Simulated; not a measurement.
**Band gap of LiGaO2 (Pna2_1) from density functionals to GW**

What gap does each level of theory give for LiGaO2 (Pna2_1), and in what time?

Calculated with an electronic-structure code; density functionals, hybrids and G0W0, plane waves, PAW.

## 1. The starting structure

Symmetry: Pna2_1, No. 33, orthorhombic system. The conventional cell has a = 5.395 Å, b = 6.367 Å, c = 5.005 Å, α = 90.00°, β = 90.00°, γ = 90.00°. Nearest to Li lie 4 O at 1.92 to 2.02 Å. Nearest to Ga lie 4 O at 1.83 to 1.85 Å. Nearest to O lie 2 Ga at 1.84 to 1.85 Å and 2 Li at 1.97 to 2.02 Å. Nearest to O lie 2 Ga at 1.83 to 1.85 Å and 2 Li at 1.92 to 2.02 Å. Farther neighbours and most contacts between anions are not listed.

The cell and positions come from the Crystallography Open Database and are kept as given unless a step says otherwise.

The logs state that the PAW files were generated under PBE.

## 2. LDA on the 4×4×6 mesh

Levels along a band path and on the mesh show where this functional puts the band edges.

This step: DFT, LDA, plane waves, PAW; PAW set soft_1.

input.yaml

```yaml
crystal:
  lattice:
    - [5.395, 0.0, 0.0]
    - [0.0, 6.367, 0.0]
    - [0.0, 0.0, 5.005]
  atoms:
    - { symbol: Li, position: [0.418, 0.128, 0.51] }
    - { symbol: Li, position: [0.582, 0.872, 0.01] }
    - { symbol: Li, position: [0.082, 0.628, 0.01] }
    - { symbol: Li, position: [0.918, 0.372, 0.51] }
    - { symbol: Ga, position: [0.08226, 0.12627, 0.0] }
    - { symbol: Ga, position: [0.91774, 0.87373, 0.5] }
    - { symbol: Ga, position: [0.41774, 0.62627, 0.5] }
    - { symbol: Ga, position: [0.58226, 0.37373, 0.0] }
    - { symbol: O, position: [0.0682, 0.1117, 0.3695] }
    - { symbol: O, position: [0.9318, 0.8883, 0.8695] }
    - { symbol: O, position: [0.4318, 0.6117, 0.8695] }
    - { symbol: O, position: [0.5682, 0.3883, 0.3695] }
    - { symbol: O, position: [0.4069, 0.1376, 0.8937] }
    - { symbol: O, position: [0.5931, 0.8624, 0.3937] }
    - { symbol: O, position: [0.0931, 0.6376, 0.3937] }
    - { symbol: O, position: [0.9069, 0.3624, 0.8937] }
kpoints:
  mp_grid: { grid: [4, 4, 6] }
  band_path:
    path:
      - [[0.0, 0.0, 0.0], [0.5, 0.0, 0.0], [0.5, 0.5, 0.0], [0.0, 0.5, 0.0], [0.0, 0.0, 0.0], [0.0, 0.0, 0.5], [0.5, 0.0, 0.5], [0.5, 0.5, 0.5], [0.0, 0.5, 0.5], [0.0, 0.0, 0.5]]
      - [[0.5, 0.0, 0.0], [0.5, 0.0, 0.5]]
      - [[0.0, 0.5, 0.0], [0.0, 0.5, 0.5]]
      - [[0.5, 0.5, 0.0], [0.5, 0.5, 0.5]]
    npoints: 10
hamiltonian:
  xc: lda
  pseudopotentials: { kind: paw, paw: { folder: soft_1 }, xc_functional: pbe }
scf:
  occupations: { method: fermi_dirac, width: 0.02 }
  n_extra_bands: 9
output:
  eigenvalues: true
  write_density: true
  write_potential: true
  elf: true
  volumetric_format: npy
```

Launch:

```console
$ dft run input.yaml --threads 3 --pin off --max-ram 92160MiB --backend cuda --events-out ev --progress --plain --runs-dir out --devices 1 --max-vram 13GiB
```

Numbers of over 12 decimals in the logs are rounded to 6 here.

Log:

```text
scf.n_extra_bands = 9 over 56 filled bands (N_el = 112.0): the run solves 65 bands
GPUs: using 1 of 1 available (devices: 1).
Engine: dft, x86_64-unknown-linux-gnu
Pseudopotentials: kind: paw
Pseudopotential: Li, paw, valence charge 3, recommended cutoff 420 eV (normal), soft_1/Li.paw
Pseudopotential: Ga, paw, valence charge 13, recommended cutoff 420 eV (normal), soft_1/Ga.paw
Pseudopotential: O, paw, valence charge 6, recommended cutoff 420 eV (normal), soft_1/O.paw
Functional definition: SPW92
  exchange = slater_x
  correlation = pw_c
device memory: the entry about to start is reckoned to put 4.7 GiB on a device that reports 53.1 GiB free (of which the cap on the GPU budget leaves the run 13.0 GiB)
GPU FFT provider: cuFFT
GPU libraries: cuBLAS 13.8.2, cuFFT 12.4.0, cuSOLVER 12.3.4
Crystal: 16 atoms, lattice volume = 171.922 Å³
Basis set: ecut = 420 eV, 3371 PW (Γ)
Bands: 65, of which v1, the nominal top of the filled ones, is band 56 counted from 1 (55 counted from 0)
Symmetry: 4 space group operations
Space group: Pna21 (ITA 33), of the structure as read, at distance tolerance 5.6e-5 Å
k-points: 36 of 96 (time reversal used)
Non-local potential: Li, projectors of the file, l = 0: 3, l = 1: 2, l = 2: 1
Non-local potential: Ga, projectors of the file, l = 0: 2, l = 1: 2, l = 2: 3, l = 3: 1
Non-local potential: O, projectors of the file, l = 0: 2, l = 1: 2, l = 2: 1
PAW form: soft (Blöchl's): semilocal exchange-correlation on the pseudo side does not see the compensation charge
PAW frozen core: Ga, regenerated for the run's functional, and the local potential with it (the file was generated under x = pbe(κ = 0.804, μ = 0.219515), c = pbe(β = 0.066725))
PAW frozen core: O, regenerated for the run's functional, and the local potential with it (the file was generated under x = pbe(κ = 0.804, μ = 0.219515), c = pbe(β = 0.066725))
PAW one-centre angular grid: Li, 110 points (default); XC on 64 Gauss nodes
PAW one-centre angular grid: Ga, 590 points (default); XC on 64 Gauss nodes
PAW one-centre angular grid: O, 110 points (default); XC on 64 Gauss nodes
Initial density: superposition of atomic densities (chi_scale 0.1, normalization cell, long waves kept (reshape's long-wave potential 0.03 eV rms))
Initial wavefunctions: pseudopotential atomic-orbital guess
GPU buffer pool allocated for 64800 grid points (all kernels)
GPU transforms: local potential and band sums: pruned to the plane-wave sphere, on 40×45×36
Functional: x = slater, c = lda
SCF iter   1: F=—  HF=-20094.360790 eV  |F-HF|=—  |Δ(HF+E_count)|=         —  Δρ=1.14e-1  dr2=1.08e1  ethr=3.10e-3  ⟨swp⟩=6.1  Hψ=8107  notcnv=0
preconditioner: auto → Resta (q_TF=auto, 2.540 Å⁻¹)  ε∞=3.8  [insulator: Δε(μ)=3.937 eV  Ē_g=17.157 eV  σ=0.020 eV  W_gap=1.00  n_scr=44 (ndim 8)  ℏωp=28.9 eV  f_vac=0.000  D(μ)=0.00/eV (n_scr^D=0)  ε∞_Penn≈3.8]
SCF iter   2: F=—  HF=-20091.108371 eV  |F-HF|=—  |Δ(HF+E_count)|=    3.25e0  Δρ=4.79e-2  dr2=2.20e0  ethr=3.10e-3  ⟨swp⟩=2.2  Hψ=4588  notcnv=0  defer=99
SCF iter   3: F=—  HF=-20090.149294 eV  |F-HF|=—  |Δ(HF+E_count)|=   9.59e-1  Δρ=1.50e-2  dr2=3.19e-1  ethr=1.96e-3  ⟨swp⟩=2.0  Hψ=4050  notcnv=0  defer=99
SCF iter   4: F=—  HF=-20090.010950 eV  |F-HF|=—  |Δ(HF+E_count)|=   1.38e-1  Δρ=5.42e-3  dr2=3.86e-2  ethr=2.85e-4  ⟨swp⟩=2.1  Hψ=4377  notcnv=0  defer=102
SCF iter   5: F=—  HF=-20090.030880 eV  |F-HF|=—  |Δ(HF+E_count)|=   1.99e-2  Δρ=3.80e-3  dr2=1.68e-2  ethr=3.45e-5  ⟨swp⟩=2.2  Hψ=4246  notcnv=0  defer=102
SCF iter   6: F=—  HF=-20090.026041 eV  |F-HF|=—  |Δ(HF+E_count)|=   4.84e-3  Δρ=5.83e-4  dr2=3.07e-4  ethr=1.50e-5  ⟨swp⟩=2.1  Hψ=4181  notcnv=0  defer=102
SCF iter   7: F=—  HF=-20090.026171 eV  |F-HF|=—  |Δ(HF+E_count)|=   1.30e-4  Δρ=1.24e-4  dr2=1.90e-5  ethr=2.74e-7  ⟨swp⟩=2.0  Hψ=3677  notcnv=0  defer=102
SCF iter   8: F=—  HF=-20090.026542 eV  |F-HF|=—  |Δ(HF+E_count)|=   3.72e-4  Δρ=3.88e-5  dr2=2.12e-6  ethr=1.70e-8  ⟨swp⟩=2.1  Hψ=3881  notcnv=0  defer=102
SCF iter   9: F=—  HF=-20090.026542 eV  |F-HF|=—  |Δ(HF+E_count)|=   3.63e-8  Δρ=2.80e-5  dr2=1.05e-6  ethr=1.89e-9  ⟨swp⟩=2.0  Hψ=4110  notcnv=0  defer=102
SCF iter  10: F=—  HF=-20090.026542 eV  |F-HF|=—  |Δ(HF+E_count)|=   1.61e-7  Δρ=1.06e-5  dr2=1.50e-7  ethr=9.35e-10  ⟨swp⟩=2.1  Hψ=2771  notcnv=0  defer=102
SCF iter  11: F=-20090.026542 eV  HF=-20090.026542 eV  |F-HF|=5.12e-9  |Δ(HF+E_count)|=   2.16e-8  Δρ=2.26e-6  dr2=6.86e-9  ethr=8.93e-11  ⟨swp⟩=9.3  Hψ=6305  notcnv=0
SCF 1 converged in 11 iterations: F = -20090.026542 eV  dr2 = 6.86e-9
[...]
device memory: the entry about to start is reckoned to put 3.9 GiB on a device that reports 52.5 GiB free (of which the cap on the GPU budget leaves the run 13.0 GiB)
NSCF: frozen V_eff on 124 k-points
SCF converged after 11 iterations
Free energy (F): -20090.026542 eV
Harris-Foulkes:  -20090.026542 eV  (|F-HF|=5.12e-9)
Internal energy: -20090.026542 eV  (E = F + TS)
E sigma→0 (E₀):  -20090.026542 eV
Fermi energy:    6.030747 eV
--- Per-component energies (eV) ---
  E_band       = -679.247990
  E_kinetic    = 1860.917708
  E_local      = -9749.814825  (includes V_loc(G=0)·N_el)
  E_nonlocal   = 15.162993
  E_hartree    = 5152.940978
  E_xc         = -848.462995
  E_vxc        = -993.847649  (∫ρ·V_xc dr)
  E_paw        = -8995.606825  (= ΣΔE_a)
  E_vpaw       = -2117.555416  (= ΣTr[D̂ρ^β])
  E_aug_tail   = 0.006506  (compensation charges beyond the density's cutoff)
  E_ewald      = -7532.859378
  E_core_change = 7.689297  (= ΣΔE_core)
  E_smearing   = -0.000000  (= −TS)
  E_closure    = 0.000000  (closes the sum)
  Σ components = -20090.026542   (vs F -20090.026542, Δ=0.00e0)
--- Band table (eV; the first three rows and the last of 36) ---
  k-point 0: bands = [... 52 lower, 3.9010, 4.2851, 4.3176, 4.3434, 7.7081, 10.9204, 11.4022, 12.4031, ... 5 higher]
  k-point 1: bands = [... 52 lower, 3.9155, 4.0292, 4.2452, 4.2849, 8.0834, 10.7913, 11.2284, 12.3081, ... 5 higher]
  k-point 2: bands = [... 52 lower, 3.9737, 3.9787, 4.1386, 4.1972, 8.9077, 10.4236, 11.1313, 12.0039, ... 5 higher]
  k-point 35: bands = [... 52 lower, 3.8815, 3.8815, 3.8893, 3.8893, 11.0320, 11.0320, 11.1364, 11.1364, ... 5 higher]
```

Wall time 14 s (1 × NVIDIA H100 80GB HBM3 (shared by 6 runs) with 3 threads of AMD EPYC 7R13 (Zen 3), shared host); peak memory 1.1 GiB; 22 s of CPU time.

Reading the cycles: dr2 is the Hartree energy of the density residual (eV), the measure of convergence; HF is the Harris–Foulkes estimate of the energy, which meets the free energy F at convergence.

This step gave:

| Quantity | Value |
| --- | --- |
| filled bands | 56 |
| gap | 3.365 eV |
| valence top at | Γ |
| conduction bottom at | Γ |
| least direct gap | 3.365 eV |

Over mesh and path the gap is 3.365 eV, direct, at k = Γ.

## 3. LDA+SOC on the 4×4×6 mesh

This run has two-component orbitals with spin-orbit coupling.

This step: DFT, LDA with spin-orbit coupling, plane waves, PAW; PAW set soft_1.

Changes to input.yaml since step 2:

```diff
@@ -26,18 +26,21 @@
     path:
-      - [[0.0, 0.0, 0.0], [0.5, 0.0, 0.0], [0.5, 0.5, 0.0], [0.0, 0.5, 0.0], [0.0, 0.0, 0.0], [0.0, 0.0, 0.5], [0.5, 0.0, 0.5], [0.5, 0.5, 0.5], [0.0, 0.5, 0.5], [0.0, 0.0, 0.5]]
-      - [[0.5, 0.0, 0.0], [0.5, 0.0, 0.5]]
-      - [[0.0, 0.5, 0.0], [0.0, 0.5, 0.5]]
-      - [[0.5, 0.5, 0.0], [0.5, 0.5, 0.5]]
-    npoints: 10
+      - [0.0, 0.0, 0.0]
+      - [0.5, 0.0, 0.0]
+      - [0.5, 0.5, 0.0]
+      - [0.0, 0.5, 0.0]
+      - [0.0, 0.0, 0.5]
+      - [0.5, 0.0, 0.5]
+      - [0.5, 0.5, 0.5]
+      - [0.0, 0.5, 0.5]
+    npoints: 1
 hamiltonian:
   xc: lda
-  pseudopotentials: { kind: paw, paw: { folder: soft_1 }, xc_functional: pbe }
+  pseudopotentials: { kind: paw_fr, paw: { folder: soft_1 }, xc_functional: pbe }
 scf:
-  occupations: { method: fermi_dirac, width: 0.02 }
-  n_extra_bands: 9
+  occupations: { method: fixed }
+  n_extra_bands: 18
+magnetization:
+  noncollinear: true
+  spin_orbit: true
 output:
   eigenvalues: true
-  write_density: true
-  write_potential: true
-  elf: true
-  volumetric_format: npy
```

Log:

```text
[...]
GPUs: using 1 of 1 available (devices: 1).
[...]
non-collinear run that drives no moment, with spin-orbit: no starting moment large enough to seed its density (crystal.atoms[].spin), no starting occupations that ask for one, no magnetisation constraint and no magnetic field, so the semilocal B_xc is pinned to zero
[...]
GPU FFT provider: cuFFT
GPU libraries: cuBLAS 13.8.2, cuFFT 12.4.0, cuSOLVER 12.3.4
Crystal: 16 atoms, lattice volume = 171.922 Å³
Basis set: ecut = 420 eV, 3371 PW (Γ)
Bands: 130, of which v1, the nominal top of the filled ones, is band 112 counted from 1 (111 counted from 0)
Symmetry: 4 space group operations + 4 with time reversal
[...]
k-points: 36 of 96 (time reversal used)
Projection manifold: j_resolved (fully-relativistic pseudo-atomic orbitals)
[...]
GPU buffer pool allocated for 64800 grid points (all kernels)
[...]
site 7: m = (+0.0000, +0.0000, +0.0000) μB, |m| = 0.0000 μB  (R = 0.76 Å)
[...]
site 12: m = (+0.0000, +0.0000, +0.0000) μB, |m| = 0.0000 μB  (R = 0.76 Å)
  site 13: m = (+0.0000, +0.0000, +0.0000) μB, |m| = 0.0000 μB  (R = 0.76 Å)
  site 14: m = (+0.0000, +0.0000, +0.0000) μB, |m| = 0.0000 μB  (R = 0.76 Å)
  site 15: m = (+0.0000, +0.0000, +0.0000) μB, |m| = 0.0000 μB  (R = 0.76 Å)
Free energy (F): -20090.323383 eV
[...]
Internal energy: -20090.323383 eV  (E = F + TS)
E sigma→0 (E₀):  -20090.323383 eV
Fermi energy:    4.346016 eV
[...]
--- Band table (eV; the first three rows and the last of 36) ---
  k-point 0: bands = [... 108 lower, 4.3176, 4.3176, 4.3460, 4.3460, 7.7081, 7.7081, 10.9203, 10.9203, ... 14 higher]
  k-point 1: bands = [... 108 lower, 4.2442, 4.2442, 4.2859, 4.2859, 8.0834, 8.0834, 10.7911, 10.7911, ... 14 higher]
  k-point 2: bands = [... 108 lower, 4.1376, 4.1376, 4.1978, 4.1978, 8.9076, 8.9076, 10.4234, 10.4234, ... 14 higher]
  k-point 35: bands = [... 108 lower, 3.8901, 3.8901, 3.8901, 3.8901, 11.0306, 11.0306, 11.0306, 11.0306, ... 14 higher]
[key lines of the parts left out:]
SCF converged after 10 iterations
Magnetization: |M| = 0.0000 μB,  M = (+0.0000, +0.0000, +0.0000) μB
```

The job ended after 16 s (1 × NVIDIA H100 80GB HBM3 (shared by 6 runs) with 3 threads; peak memory 1.1 GiB; 18 s of CPU time).

Numbers from this step:

```
gap                  : 3.362 eV
valence top at       : Γ
conduction bottom at : Γ
least direct gap     : 3.362 eV
```

Over mesh and listed points the gap is 3.362 eV, direct, at k = Γ. LDA+SOC against LDA: 3.362 − 3.365 = −0.003 eV, with the same mesh, set of files (read in its fully relativistic form for the spin-orbit run) and cutoff, and both edges at the same k points. The spin-orbit run sees mesh and listed points alone, so its gap is an upper bound: the coupling can move an edge off these points, the more so as this crystal has no centre of inversion, and the change over the zone, its sign included where it is small, is not known.

## 4. r2SCAN on the 4×4×6 mesh

r2SCAN is a meta-GGA: it depends on the kinetic-energy density as well as on the density and its gradient.

This step: DFT, r2SCAN, plane waves, PAW; PAW set soft_1.

Changes to input.yaml since step 3:

```diff
@@ -36,11 +36,12 @@
 hamiltonian:
-  xc: lda
-  pseudopotentials: { kind: paw_fr, paw: { folder: soft_1 }, xc_functional: pbe }
+  xc: r2scan
+  pseudopotentials: { kind: paw, paw: { folder: soft_1 } }
 scf:
   occupations: { method: fixed }
-  n_extra_bands: 18
-magnetization:
-  noncollinear: true
-  spin_orbit: true
+  n_extra_bands: 9
 output:
   eigenvalues: true
+  write_density: true
+  write_potential: true
+  elf: true
+  volumetric_format: npy
```

Log:

```text
[...]
GPUs: using 1 of 1 available (devices: 1).
[...]
GPU FFT provider: cuFFT
GPU libraries: cuBLAS 13.8.2, cuFFT 12.4.0, cuSOLVER 12.3.4
Crystal: 16 atoms, lattice volume = 171.922 Å³
Basis set: ecut = 500 eV, 4363 PW (Γ), exchange–correlation on 160×192×160 points (64 copies of the dense FFT grid, shifted against one another)
[...]
--- Band table (eV; the first three rows and the last of 36) ---
  k-point 0: bands = [... 52 lower, 3.8264, 4.2425, 4.2727, 4.3036, 8.3550, 11.7694, 12.2577, 13.2466, ... 5 higher]
  k-point 1: bands = [... 52 lower, 3.8496, 3.9994, 4.2023, 4.2393, 8.7287, 11.6322, 12.0806, 13.1519, ... 5 higher]
  k-point 2: bands = [... 52 lower, 3.9127, 3.9150, 4.0948, 4.1495, 9.5812, 11.2294, 11.9839, 12.8488, ... 5 higher]
  k-point 35: bands = [... 52 lower, 3.8143, 3.8143, 3.8354, 3.8354, 11.8420, 11.8420, 11.9474, 11.9474, ... 5 higher]
[key lines of the parts left out:]
SCF converged after 10 iterations
Free energy (F): -20544.929917 eV
Fermi energy:    4.303635 eV
```

The job ended after 16 s (1 × NVIDIA H100 80GB HBM3 (shared by 6 runs) with 3 threads; peak memory 1.3 GiB; 19 s of CPU time).

This step gave:

- gap: 4.051 eV
- valence top at: Γ
- conduction bottom at: Γ
- least direct gap: 4.051 eV

Over mesh and listed points the gap is 4.051 eV, direct, at k = Γ. r2SCAN against LDA: 4.051 − 3.365 = +0.686 eV. The runs also differ in plane-wave cutoff (420 eV and 500 eV), so how much of this comes from the functional alone is not known.

## 5. HSE06 on the 4×2×4 mesh

HSE06 mixes in a quarter of exact exchange at short range.

This step: DFT, HSE06, plane waves, PAW; PAW set soft_1.

Changes to input.yaml since step 4:

```diff
@@ -23,3 +23,3 @@
 kpoints:
-  mp_grid: { grid: [4, 4, 6] }
+  mp_grid: { grid: [4, 2, 4] }
   band_path:
@@ -36,3 +36,3 @@
 hamiltonian:
-  xc: r2scan
+  xc: hse06
   pseudopotentials: { kind: paw, paw: { folder: soft_1 } }
```

Log:

```text
[...]
GPUs: using 1 of 1 available (devices: 1).
[...]
davidson cushion auto → on  (no smearing: the cushion is to keep the highest requested band from converging to the state above it; pin scf.eigensolver.cushion to override)
[...]
GPU FFT provider: cuFFT
GPU libraries: cuBLAS 13.8.2, cuFFT 12.4.0, cuSOLVER 12.3.4
Crystal: 16 atoms, lattice volume = 171.922 Å³
Basis set: ecut = 420 eV, 3371 PW (Γ)
[...]
Fermi energy:    3.519026 eV
[...]
--- Band table (eV; the first three rows and the last of 18) ---
  k-point 0: bands = [... 52 lower, 2.9677, 3.4551, 3.4872, 3.5190, 8.6918, 12.2214, 12.7394, 13.5857, ... 5 higher]
  k-point 1: bands = [... 52 lower, 3.0327, 3.0380, 3.3588, 3.4064, 9.4701, 11.9070, 12.3648, 13.3679, ... 5 higher]
  k-point 2: bands = [... 52 lower, 3.1473, 3.1473, 3.2134, 3.2134, 10.9219, 10.9219, 12.6657, 12.6657, ... 5 higher]
  k-point 17: bands = [... 52 lower, 2.9545, 2.9545, 2.9933, 2.9933, 12.2723, 12.2723, 12.3826, 12.3826, ... 5 higher]
[key lines of the parts left out:]
Free energy (F): -20503.977332 eV
```

Wall time 55 s (1 × NVIDIA H100 80GB HBM3 (shared by 6 runs) with 3 threads); peak memory 1.7 GiB.

This step gave:

* gap: 5.173 eV
* valence top at: Γ
* conduction bottom at: Γ
* least direct gap: 5.173 eV
* exact-exchange fraction: 0.25

Over mesh and listed points the gap is 5.173 eV, direct, at k = Γ. HSE06 against LDA: 5.173 − 3.365 = +1.808 eV. The runs also differ in mesh (4×4×6 and 4×2×4), so how much of this comes from the functional alone is not known.

## 6. PBE0 on the 4×2×4 mesh

PBE0 mixes in a quarter of exact exchange at all distances.

This step: DFT, PBE0, plane waves, PAW; PAW set soft_1.

Changes to input.yaml since step 5:

```diff
@@ -36,3 +36,3 @@
 hamiltonian:
-  xc: hse06
+  xc: pbe0
   pseudopotentials: { kind: paw, paw: { folder: soft_1 } }
```

Log:

```text
[...]
GPUs: using 1 of 1 available (devices: 1).
[...]
GPU FFT provider: cuFFT
GPU libraries: cuBLAS 13.8.2, cuFFT 12.4.0, cuSOLVER 12.3.4
Crystal: 16 atoms, lattice volume = 171.922 Å³
Basis set: ecut = 420 eV, 3371 PW (Γ)
Bands: 65, of which v1, the nominal top of the filled ones, is band 56 counted from 1 (55 counted from 0)
Symmetry: 4 space group operations
[...]
k-points: 18 of 32 (time reversal used)
[...]
Fermi energy:    3.121083 eV
[...]
--- Band table (eV; the first three rows and the last of 18) ---
  k-point 0: bands = [... 52 lower, 2.5583, 3.0543, 3.0902, 3.1211, 9.0141, 12.5838, 13.1082, 13.9352, ... 5 higher]
  k-point 1: bands = [... 52 lower, 2.6230, 2.6303, 2.9562, 3.0069, 9.8056, 12.2654, 12.7187, 13.7172, ... 5 higher]
  k-point 2: bands = [... 52 lower, 2.7407, 2.7407, 2.8095, 2.8095, 11.2741, 11.2741, 13.0155, 13.0155, ... 5 higher]
  k-point 17: bands = [... 52 lower, 2.5434, 2.5434, 2.5840, 2.5840, 12.6307, 12.6307, 12.7414, 12.7414, ... 5 higher]
[key lines of the parts left out:]
Free energy (F): -20504.956894 eV
```

It took 61 s on 1 × NVIDIA H100 80GB HBM3 (shared by 6 runs) with 3 threads; peak memory 1.7 GiB.

Numbers from this step:

```
gap                     : 5.893 eV
valence top at          : Γ
conduction bottom at    : Γ
least direct gap        : 5.893 eV
exact-exchange fraction : 0.25
```

Over mesh and listed points the gap is 5.893 eV, direct, at k = Γ. PBE0 against HSE06: 5.893 − 5.173 = +0.720 eV, with the same mesh, files and cutoff, and both edges at the same k points.

(Part 1 of 2 ends here.)

[Paths, hosts, dates, memory and timing lines, banners, echoed tables and standing remarks are left out of the program output.]

[Logs are printed without paths, hosts, clocks, repeated set-up lines and the standing remarks that a program may print on its own settings, such as how far it seeks lower states.]

[Runs of the session that timed out or met a known fault of the program may be left out.]

[Cells called generated may have been cut or substituted from an entry of the Crystallography Open Database or the Materials Project.]

[Hosts, paths, dates, database ids (printed as entryN), source tags and the programs' standing remarks are cut or masked in the printed files.]

[Where an RPA ε∞ is given, it is that of the G0W0 mesh and is not shown converged in it. Names of k-points follow the symmetry that the program found, which can be lower than the space group named. Band edges on a path are those of the sampled points; other points can move an edge, and change direct to indirect where valleys lie close.]

[Hybrid gaps are those of their k-mesh and are not shown converged in it.]
